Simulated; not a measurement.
# WSeS (2H monolayer): band gap by G0W0 on LDA

How far does one-shot GW move the LDA gap of WSeS (2H monolayer)?

Method: LDA, then G0W0 on it, plane waves, PAW.

**What was measured.**

- Gap 1.84 eV: optical gap, neutral exciton emission from PL; photoluminescence; 300 K; monolayer (non-encapsulated monolayer on SiO2/Si) (“The Defects Genome of 2D Janus Transition Metal Dichalcogenides”, 2024, arxiv:2403.06165).

## Step 1: Set-up

The cell holds 3 atoms: 1 W, 1 S and 1 Se. Cell: a = 3.252 Å, b = 3.252 Å, c = 33.700 Å, α = 90.0°, β = 90.0°, γ = 120.0°. Vacuum lies along c.

The start is a generated structure, not a measured one. Spin-orbit coupling is left out unless a step names it. The Coulomb interaction is cut off across the vacuum.

## Step 2: Relaxation

A relaxation at this level of theory: leftover forces would pass straight into the levels.

This step: DFT, LDA, plane waves, PAW; PAW set soft_1.

input.yaml reads:

```yaml
crystal:
  lattice:
    - [3.2525, 0.0, 0.0]
    - [-1.62625, 2.8167476258, 0.0]
    - [0.0, 0.0, 33.7]
  atoms:
    - { symbol: W, position: [0.3333333333, 0.6666666667, 0.5] }
    - { symbol: S, position: [0.6666666667, 0.3333333333, 0.5480712166] }
    - { symbol: Se, position: [0.6666666667, 0.3333333333, 0.4519287834] }
  periodic: [true, true, false]
kpoints:
  mp_grid: { grid: [9, 9, 1] }
hamiltonian:
  xc: lda
  pseudopotentials: { kind: paw, paw: { folder: soft_1 }, xc_functional: pbe }
scf:
  occupations: { method: fermi_dirac, width: 0.02 }
relax:
  f_tol: 0.01
  max_steps: 100
  cell: {}
```

On the command line:

```bash
$ dft run input.yaml --threads 4 --pin off --max-ram 17510MiB --backend cpu --events-out ev --progress --plain --runs-dir out
```

Numbers of over 12 decimals in the logs are rounded to 6 here.

What it wrote:

```text
Engine: dft, aarch64-unknown-linux-gnu
Pseudopotentials: kind: paw
Pseudopotential: W, paw, valence charge 14, recommended cutoff 420 eV (normal), soft_1/W.paw
Pseudopotential: S, paw, valence charge 6, recommended cutoff 420 eV (normal), soft_1/S.paw
Pseudopotential: Se, paw, valence charge 16, recommended cutoff 420 eV (normal), soft_1/Se.paw
Functional definition: SPW92
  exchange = slater_x
  correlation = pw_c
Crystal: 3 atoms, lattice volume = 308.742 Å³
Basis set: ecut = 420 eV, 6161 PW (Γ)
Bands: 22, of which v1, the nominal top of the filled ones, is band 18 counted from 1 (17 counted from 0)
Symmetry: 6 space group operations
Space group: P3m1 (ITA 156), of the structure as read, at distance tolerance 6.8e-5 Å
k-points: 12 of 81 (time reversal used)
Non-local potential: W, projectors of the file, l = 0: 3, l = 1: 2, l = 2: 2, l = 3: 1
Non-local potential: S, projectors of the file, l = 0: 2, l = 1: 2, l = 2: 1
Non-local potential: Se, projectors of the file, l = 0: 2, l = 1: 2, l = 2: 3, l = 3: 1
PAW form: soft (Blöchl's): semilocal exchange-correlation on the pseudo side does not see the compensation charge
PAW frozen core: W, regenerated for the run's functional, and the local potential with it (the file was generated under x = pbe(κ = 0.804, μ = 0.219515), c = pbe(β = 0.066725))
PAW frozen core: S, regenerated for the run's functional, and the local potential with it (the file was generated under x = pbe(κ = 0.804, μ = 0.219515), c = pbe(β = 0.066725))
PAW frozen core: Se, regenerated for the run's functional, and the local potential with it (the file was generated under x = pbe(κ = 0.804, μ = 0.219515), c = pbe(β = 0.066725))
PAW one-centre angular grid: W, 590 points (default); XC on 64 Gauss nodes
PAW one-centre angular grid: S, 110 points (default); XC on 64 Gauss nodes
PAW one-centre angular grid: Se, 590 points (default); XC on 64 Gauss nodes
Initial density: superposition of atomic densities (neutral atoms: chi_scale 0, normalization atom)
Initial wavefunctions: pseudopotential atomic-orbital guess
Functional: x = slater, c = lda
SCF iter   1: F=—  HF=-16385.875853 eV  |F-HF|=—  |Δ(HF+E_count)|=         —  Δρ=1.66e-2  dr2=1.23e0  ethr=3.10e-3  ⟨swp⟩=17.7  Hψ=2386  notcnv=0
preconditioner: auto → Resta (q_TF=auto, 1.907 Å⁻¹)  ε∞=2.1  [insulator: Δε(μ)=1.611 eV  Ē_g=8.628 eV  σ=0.020 eV  W_gap=1.00  n_scr=20 (ndim 8)  ℏωp=9.0 eV  f_vac=0.784  D(μ)=0.00/eV (n_scr^D=0)  ε∞_Penn≈2.1  vacuum switching on, ρ_ref=5.4e-3 e/Å³]
SCF iter   2: F=—  HF=-16385.552187 eV  |F-HF|=—  |Δ(HF+E_count)|=   3.24e-1  Δρ=7.79e-3  dr2=6.26e-1  ethr=3.10e-3  ⟨swp⟩=3.8  Hψ=555  notcnv=0
SCF iter   3: F=—  HF=-16385.624014 eV  |F-HF|=—  |Δ(HF+E_count)|=   7.18e-2  Δρ=6.99e-3  dr2=1.56e0  ethr=1.74e-3  ⟨swp⟩=4.4  Hψ=534  notcnv=0  recentre
SCF iter   4: F=—  HF=-16385.474946 eV  |F-HF|=—  |Δ(HF+E_count)|=   1.49e-1  Δρ=2.11e-3  dr2=1.04e-2  ethr=1.74e-3  ⟨swp⟩=3.8  Hψ=490  notcnv=0
SCF iter   5: F=—  HF=-16385.477973 eV  |F-HF|=—  |Δ(HF+E_count)|=   3.03e-3  Δρ=1.42e-3  dr2=1.71e-2  ethr=2.89e-5  ⟨swp⟩=4.8  Hψ=801  notcnv=0
SCF iter   6: F=—  HF=-16385.475497 eV  |F-HF|=—  |Δ(HF+E_count)|=   2.48e-3  Δρ=3.16e-4  dr2=8.29e-4  ethr=2.89e-5  ⟨swp⟩=3.1  Hψ=455  notcnv=0
SCF iter   7: F=—  HF=-16385.475393 eV  |F-HF|=—  |Δ(HF+E_count)|=   1.04e-4  Δρ=9.13e-5  dr2=8.75e-5  ethr=2.30e-6  ⟨swp⟩=3.8  Hψ=667  notcnv=0
SCF iter   8: F=—  HF=-16385.475355 eV  |F-HF|=—  |Δ(HF+E_count)|=   3.83e-5  Δρ=2.84e-5  dr2=4.84e-6  ethr=2.43e-7  ⟨swp⟩=3.6  Hψ=556  notcnv=0
SCF iter   9: F=—  HF=-16385.475356 eV  |F-HF|=—  |Δ(HF+E_count)|=   1.17e-6  Δρ=6.35e-6  dr2=3.37e-7  ethr=1.34e-8  ⟨swp⟩=3.6  Hψ=541  notcnv=0
SCF iter  10: F=-16385.475356 eV  HF=-16385.475356 eV  |F-HF|=1.98e-8  |Δ(HF+E_count)|=   1.44e-7  Δρ=1.55e-6  dr2=1.16e-8  ethr=2.78e-10  ⟨swp⟩=7.9  Hψ=1269  notcnv=0
SCF 1 converged in 10 iterations: F = -16385.475356 eV  dr2 = 1.16e-8
  greatest PAW one-centre occupation: 1.000 electrons in one spin orbital (limit 2), on the Se atom at site 2 (counted from 0), in its partial waves of l = 2
relax step   1: F+E_penalty+E_count = -16385.47535629 eV  Δ(F+E_penalty+E_count) = +0.000e0 eV  max|allowed force component| = 2.485e0 eV/Å  Δτ_max = 0.0000 Å  P = -4.152 N/m  Ω = 308.742 Å³  fix = [c, alpha, beta]  reactions: c +0.000 N/m  (10 SCF iters, dr2 threshold 1.00e-7 eV, accepted)
[...]
relax step   2: F+E_penalty+E_count = -16385.60332014 eV  Δ(F+E_penalty+E_count) = -1.280e-1 eV  max|allowed force component| = 1.532e0 eV/Å  Δτ_max = 0.0885 Å  P = +1.233 N/m  Ω = 294.066 Å³  energy of the carried Pulay correction = +7.940e-4 eV  fix = [c, alpha, beta]  reactions: c +0.000 N/m  (10 SCF iters, dr2 threshold 3.00e-7 eV, accepted)
[...]
relax step   3: F+E_penalty+E_count = -16385.64149649 eV  Δ(F+E_penalty+E_count) = -3.818e-2 eV  max|allowed force component| = 1.828e-1 eV/Å  Δτ_max = 0.0340 Å  P = -0.250 N/m  Ω = 296.145 Å³  energy of the carried Pulay correction = +6.792e-4 eV  fix = [c, alpha, beta]  reactions: c -0.000 N/m  (8 SCF iters, dr2 threshold 3.00e-7 eV, accepted)
[...]
relax step   4: F+E_penalty+E_count = -16385.64233459 eV  Δ(F+E_penalty+E_count) = -8.381e-4 eV  max|allowed force component| = 6.633e-2 eV/Å  Δτ_max = 0.0087 Å  P = +0.065 N/m  Ω = 296.227 Å³  energy of the carried Pulay correction = +6.747e-4 eV  fix = [c, alpha, beta]  reactions: c +0.000 N/m  (7 SCF iters, dr2 threshold 3.00e-7 eV, accepted)
[...]
relax step   5: F+E_penalty+E_count = -16385.64246619 eV  Δ(F+E_penalty+E_count) = -1.316e-4 eV  max|allowed force component| = 2.999e-3 eV/Å  Δτ_max = 0.0028 Å  P = +0.012 N/m  Ω = 296.132 Å³  energy of the carried Pulay correction = +6.799e-4 eV  fix = [c, alpha, beta]  reactions: c +0.000 N/m  (5 SCF iters, dr2 threshold 2.75e-7 eV, accepted)
[...]
relax step   6: F+E_penalty+E_count = -16385.64181308 eV  Δ(F+E_penalty+E_count) = +6.531e-4 eV  max|allowed force component| = 2.955e-3 eV/Å  Δτ_max = 0.0000 Å  P = +0.010 N/m  Ω = 296.132 Å³  fix = [c, alpha, beta]  reactions: c +0.000 N/m  stress off target by 9.62e-3 N/m on what of the cell is left free  SCF on the basis re-selected at this cell (its energy is not comparable with the rows above)  (8 SCF iters)
basis re-selected at this cell: Δ(F+E_penalty+E_count) = +6.531e-4 eV, ΔP = -0.003 N/m vs the last step (what re-selecting the basis moved, of the pressure what is left beyond the Pulay correction that the steps carried, after the strain that the cell walked since its last selection, with what the two solves' SCF thresholds leave and, on support functions, any second-order correction that the steps lacked; it is no m [...]
SCF converged after 8 iterations
Free energy (F): -16385.641813 eV
Harris-Foulkes:  -16385.641813 eV  (|F-HF|=4.00e-11)
Internal energy: -16385.641813 eV  (E = F + TS)
E sigma→0 (E₀):  -16385.641813 eV
Fermi energy:    -4.739401 eV
--- Per-component energies (eV) ---
  E_band       = -1152.688311
  E_kinetic    = 643.189681
  E_local      = -96029.663714  (includes V_loc(G=0)·N_el)
  E_nonlocal   = -334.120527
  E_hartree    = 47673.298250
  E_xc         = -440.288380
  E_vxc        = -406.929268  (∫ρ·V_xc dr)
  E_paw        = -10947.184414  (= ΣΔE_a)
  E_vpaw       = -371.760707  (= ΣTr[D̂ρ^β])
  E_aug_tail   = -0.000211  (compensation charges beyond the density's cutoff)
  E_ewald      = 43046.473695
  E_core_change = 2.653807  (= ΣΔE_core)
  E_smearing   = -0.000000  (= −TS)
  E_closure    = -0.000000  (closes the sum)
  Σ components = -16385.641813   (vs F -16385.641813, Δ=0.00e0)
--- Forces (eV/Å), atoms counted from 1 ---
  atom   1  W      0.00000000     0.00000000    -0.00258663
  atom   2  S      0.00000000     0.00000000     0.00164121
  atom   3  Se    -0.00000000    -0.00000000     0.00205156
  max |Σ_I F_I| component: 1.11e-3 eV/Å
--- 2D stress c σ (N/m, compression-positive) ---
        0.009618       0.000000       0.000000
        0.000000       0.009618      -0.000000
        0.000000      -0.000000       0.000000
  P = ½ c Tr σ = 0.0096 N/m
--- Relaxed structure (5 steps of the walk, 5 accepted, 1 SCFs on fresh bases) ---
  F+E_penalty+E_count = -16385.64181308 eV   max|allowed force component| = 2.955e-3 eV/Å   (the final SCF, on the basis selected at the relaxed cell)
  cell:  # Å, volume = 296.1322 Å³
    - [3.185390, 0, 0]
    - [-1.592695, 2.758628, 0]
    - [0, 0, 33.7]
  atoms:
    - { symbol: W, position: [0.333333, 0.666667, 0.501696] }
    - { symbol: S, position: [0.666667, 0.333333, 0.547008] }
    - { symbol: Se, position: [0.666667, 0.333333, 0.451295] }
```

Elapsed: 11 s, on 4 threads of Arm Neoverse V2, shared host; peak memory 0.54 GiB; 39 s of CPU time.

Step by step:

| step | energy less that of the first step (eV) | largest force component (eV/Å) | volume (Å³) |
| --- | --- | --- | --- |
| 1 | 0.0000 | 2.4848 | 308.74 |
| 2 | -0.1280 | 1.5319 | 294.07 |
| 3 | -0.1661 | 0.1828 | 296.15 |
| 4 | -0.1670 | 0.0663 | 296.23 |
| 5 | -0.1671 | 0.0030 | 296.13 |
| 6* | -0.1665 | 0.0030 | 296.13 |

Relaxation steps marked * repeat the geometry before them on a plane-wave basis chosen anew for their cell, so energy and pressure can jump there.

Forces are held to the 6 operations that the run works with; a distortion that breaks them can't arise in this run.

| cell as run | before | after | change |
| --- | --- | --- | --- |
| a (Å) | 3.252 | 3.185 | -2.1 % |
| b (Å) | 3.252 | 3.185 | -2.1 % |

The atoms that moved most (Å, along periodic axes as changes of fractional coordinates times the final cell, across vacuum about the mean position):

| atom | dx | dy | dz | length |
| --- | --- | --- | --- | --- |
| W1 | 0.000 | 0.000 | 0.057 | 0.057 |
| S2 | 0.000 | 0.000 | -0.036 | 0.036 |
| Se3 | 0.000 | 0.000 | -0.021 | 0.021 |

The relaxed structure:

```xyz
3
Lattice="3.1854 0.0000 0.0000 -1.5927 2.7586 0.0000 0.0000 0.0000 33.7000" Properties=species:S:1:pos:R:3
W     0.0000    1.8391   16.9072
S     1.5927    0.9195   18.4342
Se    1.5927    0.9195   15.2087
```

## Step 3: Bands along the symmetry lines

Levels along a band path, at the cheap level, show where the edges lie and whether the meshes to come will hold them.

The cell differs from the one that the last finished run ended in (c 33.700 → 29.700 Å).

input.yaml reads:

```yaml
crystal:
  lattice:
    - [3.1853897132, 0.0, 0.0]
    - [-1.5926948566, 2.7586284126, 0.0]
    - [0.0, 0.0, 29.7]
  atoms:
    - { symbol: W, position: [0.3333333333, 0.6666666667, 0.5028869864] }
    - { symbol: S, position: [0.6666666667, 0.3333333333, 0.5543018552] }
    - { symbol: Se, position: [0.6666666667, 0.3333333333, 0.4456981448] }
  periodic: [true, true, false]
kpoints:
  mp_grid: { grid: [9, 9, 1] }
  band_path:
    path:
      - [0, 0, 0]
      - [0.5, 0, 0]
      - [0.3333333333333, 0.3333333333333, 0]
      - [0, 0, 0]
    npoints: 10
hamiltonian:
  xc: lda
  pseudopotentials: { kind: paw, paw: { folder: soft_1 }, xc_functional: pbe }
scf:
  occupations: { method: fermi_dirac, width: 0.02 }
  n_extra_bands: 5
output:
  eigenvalues: true
  forces: true
  stress: true
  write_density: true
  write_potential: true
  elf: true
  volumetric_format: npy
```

What it wrote:

```text
[...]
Crystal: 3 atoms, lattice volume = 260.983 Å³
Basis set: ecut = 420 eV, 5127 PW (Γ)
Bands: 23, of which v1, the nominal top of the filled ones, is band 18 counted from 1 (17 counted from 0)
Symmetry: 6 space group operations
[...]
k-points: 12 of 81 (time reversal used)
[...]
SCF iter   1: F=—  HF=-16386.099916 eV  |F-HF|=—  |Δ(HF+E_count)|=         —  Δρ=1.80e-2  dr2=1.57e0  ethr=3.10e-3  ⟨swp⟩=18.8  Hψ=2619  notcnv=0
[...]
SCF iter  11: F=-16385.641772 eV  HF=-16385.641772 eV  |F-HF|=1.16e-8  |Δ(HF+E_count)|=   4.71e-8  Δρ=1.63e-6  dr2=1.04e-8  ethr=2.78e-10  ⟨swp⟩=28.6  Hψ=2942  notcnv=0
SCF 1 converged in 11 iterations: F = -16385.641772 eV  dr2 = 1.04e-8
[...]
NSCF: frozen V_eff on 31 k-points
WARN: The output density's exchange-correlation potential varies sharply where the density is thin. Do not read a vacuum level from v_tot or v_xc, or from such a field of the output density. On a cell that repeats whose density bears no net charge and no dipole along the vacuum's axis use v_es (v_loc + v_h of the components); under efield.dipole_correction with no amplitude use v_es + v_field, which holds any externa [...]
SCF converged after 11 iterations
Free energy (F): -16385.641772 eV
[...]
Internal energy: -16385.641772 eV  (E = F + TS)
E sigma→0 (E₀):  -16385.641772 eV
Fermi energy:    -4.739771 eV
[...]
--- Forces (eV/Å), atoms counted from 1 ---
  atom   1  W      0.00000000    -0.00000000    -0.00264240
  atom   2  S      0.00000000     0.00000000     0.00055751
  atom   3  Se     0.00000000     0.00000000     0.00213313
  max |Σ_I F_I| component: 4.82e-5 eV/Å
--- 2D stress c σ (N/m, compression-positive) ---
        0.009559       0.000000       0.000000
        0.000000       0.009559       0.000000
        0.000000       0.000000       0.000000
  P = ½ c Tr σ = 0.0096 N/m
--- Band table (eV; the first three rows and the last of 12) ---
  k-point 0: bands = [... 14 lower, -7.9937, -6.8862, -6.8862, -5.8352, -2.5571, -2.5571, -2.2761, -2.2761, ... 1 higher]
  k-point 1: bands = [... 14 lower, -8.2196, -7.1516, -6.9212, -5.8988, -3.0047, -2.7568, -2.5479, -2.1647, ... 1 higher]
  k-point 2: bands = [... 14 lower, -8.1695, -7.3097, -7.2573, -6.3595, -3.5880, -2.9328, -2.5960, -1.5258, ... 1 higher]
  k-point 11: bands = [... 14 lower, -9.4508, -8.9899, -8.0071, -5.6727, -3.7898, -2.5733, -1.6809, -0.0881, ... 1 higher]
```

The job ended after 4.4 s (4 threads; peak memory 0.52 GiB; 16 s of CPU time).

This step gave:

| Item | Value |
| --- | --- |
| filled bands | 18 |
| gap | 1.830 eV |
| valence top at | K |
| conduction bottom at | k = (0.167, 0.167, 0.000) |
| least direct gap | 1.883 eV |
| cell height | 29.7 Å |
| thickness between outer atoms | 3.226 Å |
| ionisation potential (top face) | 6.026 eV |
| electron affinity (top face) | 4.196 eV |

The gap is indirect, with the least direct gap 0.05 eV higher.

The electronic bands at the labelled points (eV, zero at the top of the highest nominally filled band):

| point | band 15 | band 16 | band 17 | band 18 | band 19 | band 20 | band 21 | band 22 |
| --- | --- | --- | --- | --- | --- | --- | --- | --- |
| Γ | -2.32 | -1.21 | -1.21 | -0.16 | 3.12 | 3.12 | 3.40 | 3.40 |
| halfway | -2.59 | -1.70 | -1.55 | -0.85 | 2.09 | 2.67 | 3.21 | 4.29 |
| M | -3.25 | -2.16 | -0.90 | -0.87 | 2.86 | 3.13 | 3.96 | 4.82 |
| halfway | -3.42 | -2.69 | -2.14 | -0.35 | 2.53 | 3.45 | 3.75 | 4.67 |
| K | -3.78 | -3.32 | -2.33 | 0.00 | 1.88 | 3.10 | 3.99 | 5.58 |
| halfway | -3.38 | -2.05 | -1.37 | -0.70 | 1.83 | 2.73 | 3.03 | 4.63 |
| Γ | -2.32 | -1.21 | -1.21 | -0.16 | 3.12 | 3.12 | 3.40 | 3.40 |

Valence density in the ca plane at fractional y = 0.333, with atoms of S and Se within 0.2 Å of it. It is the smooth field of the valence electrons, not physical close to the nuclei.

Ten steps, logarithmic in the rise over the least value, from '0' (0 e/Å³) to '9' (43 e/Å³), each cell a mean:
```
00000000000000000012221111122211000000000000
00000000000000000136742111122221000000000000
00000000000000000148962111121122100000000000
00000000000000000125642111122221000000000000
00000000000000000012221111112211000000000000
00000000000000000000111122111100000000000000
00000000000000000000001122110000000000000000
00000000000000000001111111111100000000000000
```
Columns run along c (16.0 Å, from fractional 0.20 to 0.74 of the cell), rows up along a (3.2 Å). Atoms in or near the plane, at fractional coordinates: S at (0.55, 0.67), Se at (0.45, 0.67).

Electrostatic potential energy in the ca plane at fractional y = 0.333, with atoms of S and Se within 0.2 Å of it. With pseudopotentials it is smooth inside the atoms' cores, unlike the true potential.

Ten even steps from '0' (-33 eV) to '9' (0 eV), each cell a mean:
```
99999999999999999853236777752258999999999999
99999999999999999636743788610005899999999999
99999999999999998638962788600003899999999999
99999999999999999735634777610005999999999999
99999999999999999863346766764368999999999999
99999999999999999988777533578889999999999999
99999999999999999998887422578999999999999999
99999999999999999987777644677889999999999999
```
Columns run along c (16.0 Å, from fractional 0.20 to 0.74 of the cell; values clipped at the 3rd and 97th percentile), rows up along a (3.2 Å). Atoms in or near the plane, at fractional coordinates: S at (0.55, 0.67), Se at (0.45, 0.67).

[end of part 1 of 2]

[Paths, hosts, dates, memory and timing lines, banners, echoed tables and standing remarks are left out of the program output.]

[Logs are printed without paths, hosts, clocks, repeated set-up lines and the standing remarks that a program may print on its own settings, such as how far it seeks lower states.]

[Runs of the session that timed out or met a known fault of the program may be left out.]

[Cells called generated may have been cut or substituted from an entry of the Crystallography Open Database or the Materials Project.]

[Hosts, paths, dates, database ids (printed as entryN), source tags and the programs' standing remarks are cut or masked in the printed files.]
